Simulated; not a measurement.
# Charge state −1 of O_i (void) in GaN (P6_3mc), part 2 of 2

One charge state (−1) of a interstitial in GaN (P6_3mc), run in a cell of 72 host atoms with 1 O put in.

Plane-wave PAW DFT, r2SCAN; relaxation and single points of a defect supercell at fixed charge in a uniform background.

So far: The structure; Relaxation, r2SCAN.

### 2. Relaxation, r2SCAN (continued)

Level of this step: plane-wave PAW DFT, r2SCAN; relaxation of all atoms of a defect supercell at fixed charge in a uniform background; PAW set soft_1.

The steps of the relaxation:

```tsv
step	energy less that of the first step (eV)	largest force component (eV/Å)
1	0.0000	3.5917
2	-2.4913	1.3763
3	-3.0841	0.8002
4	-3.0803	0.8747
5	-3.2689	0.6081
6	-3.3330	0.1704
7	-3.3450	0.1112
8	-3.3345	0.1940
9	-3.3511	0.0857
10	-3.3491	0.1572
11	-3.3552	0.0464
12	-3.3552	0.0599
13	-3.3557	0.0138
14	-3.3557	0.0137
```

Relaxation steps 4, 8, 10 were tried and not accepted.

The atoms that moved most (Å, from the sites as typed, ahead of the random displacement, the mean shift of all atoms taken out):

```tsv
atom	dx	dy	dz	length
O73	0.041	0.027	-0.280	0.284
N60	0.116	-0.070	0.103	0.171
N47	-0.115	0.066	-0.104	0.168
N68	-0.001	0.127	0.107	0.166
N39	-0.001	-0.124	-0.104	0.162
N71	0.046	0.029	-0.077	0.095
Ga38	0.076	0.049	-0.022	0.093
Ga57	0.064	-0.025	0.057	0.090
```

The largest force component ends at 0.0137 eV/Å, within the tolerance of 0.02 eV/Å. The energy fell by 3.36 eV, counted from the randomly displaced start.

Neighbours of O73 at the end:

```tsv
atom	distance (Å)
Ga70	1.908
Ga62	1.914
Ga38	1.935
N71	2.322
N36	2.328
N68	2.370
N60	2.379
N39	2.455
N47	2.458
```

### 3. Single point

The relaxed structure is kept and the sampling changed to a 2×2×2 shifted mesh. This run also reports how far each state near the gap is spread, and the spin density at the nuclei.

The sampling is now a 2×2×2 shifted mesh.

The input, qm1_M1.point/input.yaml:

```yaml
crystal:
  checkpoint: "../qm1_M1.relax.run"
  host: checkpoint
total_charge: -1
basis:
  ecutwfc: 500
  xc_grid: 2
hamiltonian:
  xc: r2scan
  pseudopotentials: { kind: paw, paw: { folder: soft_1 } }
kpoints:
  mp_grid: { grid: [2, 2, 2], shift: [0.5, 0.5, 0.5] }
magnetization:
  spin_polarized: true
  initial_magnetization: 1
  spin_locking: { lock_magnetization: hard }
scf:
  occupations: { method: fermi_dirac, width: 0.01 }
  max_iter: 100
output:
  forces: true
  eigenvalues: true
  charged_corrections:
    epsilon: [5.83, 5.83, 6.02]
    static_epsilon: [10.1, 10.1, 11.19]
    defect_position: [0.666667, 0.666667, 0.09375]
  eigenstates: { localisation: true }
  populations: true
  efg: {}
checkpoint:
  read: "../qm1_M1.relax.run"
  write: "../qm1_M1.point.run"
  compress: false
  write_wavefunctions: false
  write_every: 100000
```

Command:

```bash
$ dft run input.yaml --threads 4 --pin off --max-ram 15073MiB --backend cpu --events-out ev --progress --plain --runs-dir out
```

Numbers of over 12 decimals in the logs are rounded to 6 here.

Output:

```text
[...]
crystal.checkpoint: the structure is that of <dir>, a `relax` run, at its step 14: its result, under r2scan at a charge of -1 e; 73 atoms read, 0 with a starting moment; crystal.structure_sha256 for this input is
[...]
Crystal: 73 atoms, lattice volume = 818.845 Å³
Basis set: ecut = 500 eV, 20899 PW (Γ), exchange–correlation on 144×144×160 points (8 copies of the dense FFT grid, shifted against one another)
Bands: 401, of which v1, the nominal top of the filled ones, is band 328 counted from 1 (327 counted from 0)
Symmetry: 1 space group operations
[...]
k-points: 4 of 8 (time reversal used)
[...]
Stability of the state it starts from, as read at its close in the collinear treatment: not read, because the mixer in use, unlike msr1, does not test its closes by its own steps (another_mixer); its run was given moments
Starting moments: Σ|m| = 1 μB on 73 of 73 sites; this step starts from the density that it was given
[...]
SCF iter  11: F=-150901.851528 eV  HF=-150901.851528 eV  |F-HF|=2.97e-8  |Δ(HF+E_count)|=   9.31e-8  Δρ=2.25e-6 (↑2.07e-6 ↓2.25e-6)  dr2=5.68e-8  dr2_τ=8.40e-10  dr2_m=8.13e-10  M=1.000 μB ∫|m|=1.185 μB  ethr=1.53e-11  ⟨swp⟩=3.0  Hψ=8480  notcnv=0
SCF 1 converged in 11 iterations: F = -150901.851528 eV  dr2 = 5.68e-8
[...]
this state was not tested for a lower state beside it, because the mixer in use, unlike msr1, does not test its closes by its own steps (another_mixer; see scf.mixing.algorithm and scf.lower_state_search)
SCF converged after 11 iterations
Magnetization: 1.0000 μB (328.0000 up, 327.0000 down)
Absolute magnetization: 1.1863 μB (∫|ρ↑−ρ↓|, with the PAW one-centre terms)
[...]
Per-site moments (μB) at R_I (Å): [(3.1002597788658762e-6, 0.799728), (0.000170668, 0.796923), (0.000842931, 0.801743), [... 70 left out ...]
Free energy (F): -150901.851528 eV
[...]
Internal energy: -150901.851528 eV  (E = F + TS)
E sigma→0 (E₀):  -150901.851528 eV
Fermi energy:    10.274740 (↑ 11.271676, ↓ 10.274740) eV
[...]
--- Forces (eV/Å), atoms counted from 1 ---
  atom   1  Ga    -0.01183775     0.00964884    -0.00452557
  atom   2  Ga    -0.00195033    -0.01950136    -0.00121974
  [... 30 atoms left out ...]
  atom  33  Ga     0.02258475    -0.01720441     0.00752047
  [... 2 atoms left out ...]
  atom  36  N      0.08702847     0.06894841    -0.02339726
  [... 1 atom left out ...]
  atom  38  Ga     0.06604922    -0.01703904    -0.07004766
  [... 2 atoms left out ...]
  atom  41  Ga     0.05042436     0.03242393    -0.03026500
  [... 18 atoms left out ...]
  atom  60  N      0.02221308    -0.01608361     0.03915013
  [... 1 atom left out ...]
  atom  62  Ga    -0.11238438    -0.04525702     0.02268888
  [... 2 atoms left out ...]
  atom  65  Ga    -0.03982720     0.01091358    -0.00988856
  [... 2 atoms left out ...]
  atom  68  N     -0.02281749     0.11293822     0.04034828
  [... 1 atom left out ...]
  atom  70  Ga    -0.05889739     0.01626059     0.06436887
  [... 2 atoms left out ...]
  atom  73  O      0.08277603    -0.02923926    -0.02511033
  max |Σ_I F_I| component: 1.57e-3 eV/Å
--- PAW observables at the nuclei: V_zz in 10²¹ V/m², potentials from the cell's mean, atoms counted from 1 ---
  [... 64 lines on atoms farther from the defect left out ...]
  atom  33  Ga V_zz =    -2.667162   η = 0.6395   by run symmetry: allowed
            electrostatic potential = -4135.325931 V   contact ρ = 191345.386191 e/Å³   contact ρ_s (e/Å³): all electrons -0.053149, valence -0.050888
  [... 4 lines on atoms farther from the defect left out ...]
  atom  36  N  V_zz =    +0.914060   η = 0.8568   by run symmetry: allowed
[...]
atom  38  Ga V_zz =    +4.795039   η = 0.8690   by run symmetry: allowed
[...]
atom  41  Ga V_zz =    -2.526385   η = 0.6700   by run symmetry: allowed
[...]
atom  60  N  V_zz =    -1.908898   η = 0.1003   by run symmetry: allowed
[...]
atom  62  Ga V_zz =    -6.115793   η = 0.5891   by run symmetry: allowed
[...]
atom  65  Ga V_zz =    -3.955112   η = 0.4933   by run symmetry: allowed
[...]
atom  68  N  V_zz =    -1.906089   η = 0.1381   by run symmetry: allowed
[...]
atom  70  Ga V_zz =    -6.201922   η = 0.5822   by run symmetry: allowed
[...]
atom  73  O  V_zz =   +15.454551   η = 0.1962   by run symmetry: allowed
[...]
F Makov-Payne    = n/a  (the rows are of the electrons' constant alone; dft place-levels tells what screens the charge)
[...]
--- Band table (eV; the first three rows and the last of 8) ---
[...]
[... further k-points left out ...]
--- Löwdin populations: 73 sites ---
  site symbol       q [e]    m [muB]
     0     Ga     12.1577    -0.0002
     1     Ga     12.1578     0.0001
  [... 30 atoms left out ...]
    32     Ga     12.1546    -0.0067
  [... 2 atoms left out ...]
    35      N      5.7856     0.1335
  [... 1 atom left out ...]
    37     Ga     12.1123    -0.0133
  [... 2 atoms left out ...]
    40     Ga     12.1554    -0.0067
  [... 18 atoms left out ...]
    59      N      5.8165     0.0018
  [... 1 atom left out ...]
    61     Ga     12.1159    -0.0199
  [... 2 atoms left out ...]
    64     Ga     12.1468    -0.0010
  [... 2 atoms left out ...]
    67      N      5.8156     0.0033
  [... 1 atom left out ...]
    69     Ga     12.1148    -0.0202
  [... 2 atoms left out ...]
    72      O      6.5738     0.5513
  spilling = 0.001808 (of n_electrons = 655.000000)
```

Elapsed: 9 min, on 4 threads of Arm Neoverse V1, shared host; peak memory 8.1 GiB.

In the SCF lines HF is the Harris–Foulkes energy and dr2 the Hartree energy of the density residual, in eV; the loop may stop once dr2 is under the threshold and the program's other checks hold. Hψ counts applications of the Hamiltonian.

Under r2SCAN at a 2×2×2 shifted mesh the largest force component on this structure is 0.11 eV/Å, so it isn't at rest in these settings.

States next to the filling edge at the first k-point, on the run's own zero (eigenstates.tsv). The participation number counts the atoms that a state is spread over, of 73; bands count from 0.

```tsv
spin	band	energy (eV)	occupation	participation	largest share on	share
down	321	9.003	1.00	44.9	N39	0.04
down	322	9.039	1.00	42.7	N68	0.04
down	323	9.223	1.00	46.2	N68	0.04
down	324	9.285	1.00	42.2	N39	0.05
down	325	9.801	1.00	7.9	O73	0.29
down	326	9.837	1.00	7.1	O73	0.32
down	327	10.750	0.00	3.9	O73	0.45
down	328	13.464	0.00	68.8	N20	0.02
down	329	14.230	0.00	59.6	N19	0.03
down	330	14.283	0.00	60.3	N67	0.03
down	331	14.518	0.00	67.2	Ga2	0.03
up	322	9.014	1.00	42.7	N68	0.05
up	323	9.158	1.00	38.7	O73	0.07
up	324	9.244	1.00	42.7	N36	0.05
up	325	9.317	1.00	15.6	N71	0.15
up	326	9.658	1.00	9.4	O73	0.25
up	327	9.675	1.00	8.8	O73	0.28
up	328	13.452	0.00	68.9	N20	0.02
up	329	14.220	0.00	60.3	N44	0.03
up	330	14.263	0.00	61.0	N43	0.03
up	331	14.507	0.00	67.2	Ga2	0.02
up	332	14.571	0.00	65.1	Ga50	0.02
```

Under r2SCAN at the first k-point of a 2×2×2 shifted mesh, the highest filled state is spin down, spread over 7 of 73 atoms, and the lowest empty one, 0.91 eV above it, is spin down, spread over 4 of 73 atoms.

Löwdin populations of the atoms near the centre, and their excess over far atoms of the same element, which can also hold differences between inequivalent host sites (the log counts sites from 0):

```tsv
atom	distance from the centre (Å)	electrons	excess
O73	0.29	6.574	-
Ga38	2.01	12.112	-0.045
Ga70	2.05	12.115	-0.042
Ga62	2.05	12.116	-0.041
N36	2.13	5.786	-0.042
N68	2.24	5.816	-0.012
N60	2.25	5.816	-0.011
Ga65	2.40	12.147	-0.010
```

The largest moments in the atoms' spheres: O73 0.47, N71 0.21, N36 0.11, N24 0.02, N11 0.01, N7 0.01 μB.

Contact couplings A = (2/3) μ0 ge μB gN μN ρs / (2S h), for each element's most abundant magnetic isotope:

```tsv
atom	isotope	distance from the centre (Å)	contact spin density (e/Å³)	A (MHz)
Ga70	69Ga	2.05	-0.758	-120.8
Ga62	69Ga	2.05	-0.736	-117.4
Ga9	69Ga	4.02	0.374	59.6
Ga38	69Ga	2.01	-0.368	-58.7
O73	17O	0.29	0.520	-46.7
N71	14N	2.54	0.772	37.0
N36	14N	2.13	0.502	24.1
Ga22	69Ga	3.79	-0.151	-24.0
Ga69	69Ga	4.05	-0.0978	-15.6
Ga49	69Ga	4.10	-0.0643	-10.2
```

From the caveats of place-levels on the r2SCAN run of this state at a 2×2×2 shifted mesh, each cut to its opening words:

- charge −1 (1 μB): it parts from the run at its places by a charge that spreads by about 1.7 Å along one vector (1.4 Å or more is wide), by the spins about the atoms, where the [...]
- charge −1 (1 μB): its displacements don't fall off away from the defect: farther atoms stand 0.028 Å off the host's places
- charge −1 (1 μB): flagged: stability check not made

### 4. Results

```
charge                                                                 : −1
total moment                                                           : 1.00 μB, locked in the input
energy gained in the first finished relaxation of this state as set up : 3.36 eV, from the start as set up
largest displacement from the places given at the start                : 0.28 Å
neighbours of O73                                                      : Ga 1.91, Ga 1.91, Ga 1.94, N 2.32, N 2.33, N 2.37, N 2.38 Å
highest filled state at the first k-point                              : spin down, spread over 7 of 73 atoms
lowest empty state at the first k-point                                : 0.91 eV above it, spin down, spread over 4 of 73 atoms
largest moment in an atom's sphere                                     : 0.47 μB on O73
largest contact hyperfine coupling                                     : -121 MHz (69Ga, Ga70)
```

**Reading.** At charge −1 the cell relaxes by 3.36 eV from its start (a figure that depends in part on that start) in its first finished relaxation; after the last one (r2SCAN) atoms stand up to 0.28 Å from the places given at the start; at the first k-point the highest filled state is spread over 7 of 73 atoms and the lowest empty one lies 0.91 eV above it. place-levels (r2SCAN) holds charge −1 at 1 μB, and puts (0/−1) at 2.99 eV (no change of the lowest state) and (−1/−2) at 1.42 eV (no change of the lowest state) above the valence top, with a gap of 2.35 eV. The energy fell by 3.356 eV from the randomly displaced start; against the sites as typed, O73 ends farthest off, by 0.28 Å, once the mean shift is taken out. Against a neutral run at the same places, place-levels reads the difference in charge as wide (1.74 Å where it is widest against the cell, wide from 1.43 Å); the carrier so read can be that of either run. What this leaves open: r2SCAN makes the gap too small and tends to spread out bound carriers; force components of up to 0.11 eV/Å remain in a run at the final settings.

[Logs are printed without paths, hosts, clocks, repeated set-up lines and the standing remarks that a program may print on its own settings, such as how far it seeks lower states.]

[Hosts, paths, dates, database ids (printed as entryN), source tags and the programs' standing remarks are cut or masked in the printed files.]

[A defect's name tells the site on which it was built; relaxed atoms can leave that site.]

[For some hosts the program warned that the k-mesh of the response run may be too coarse for force constants and the static dielectric constant; such warnings are not shown here.]
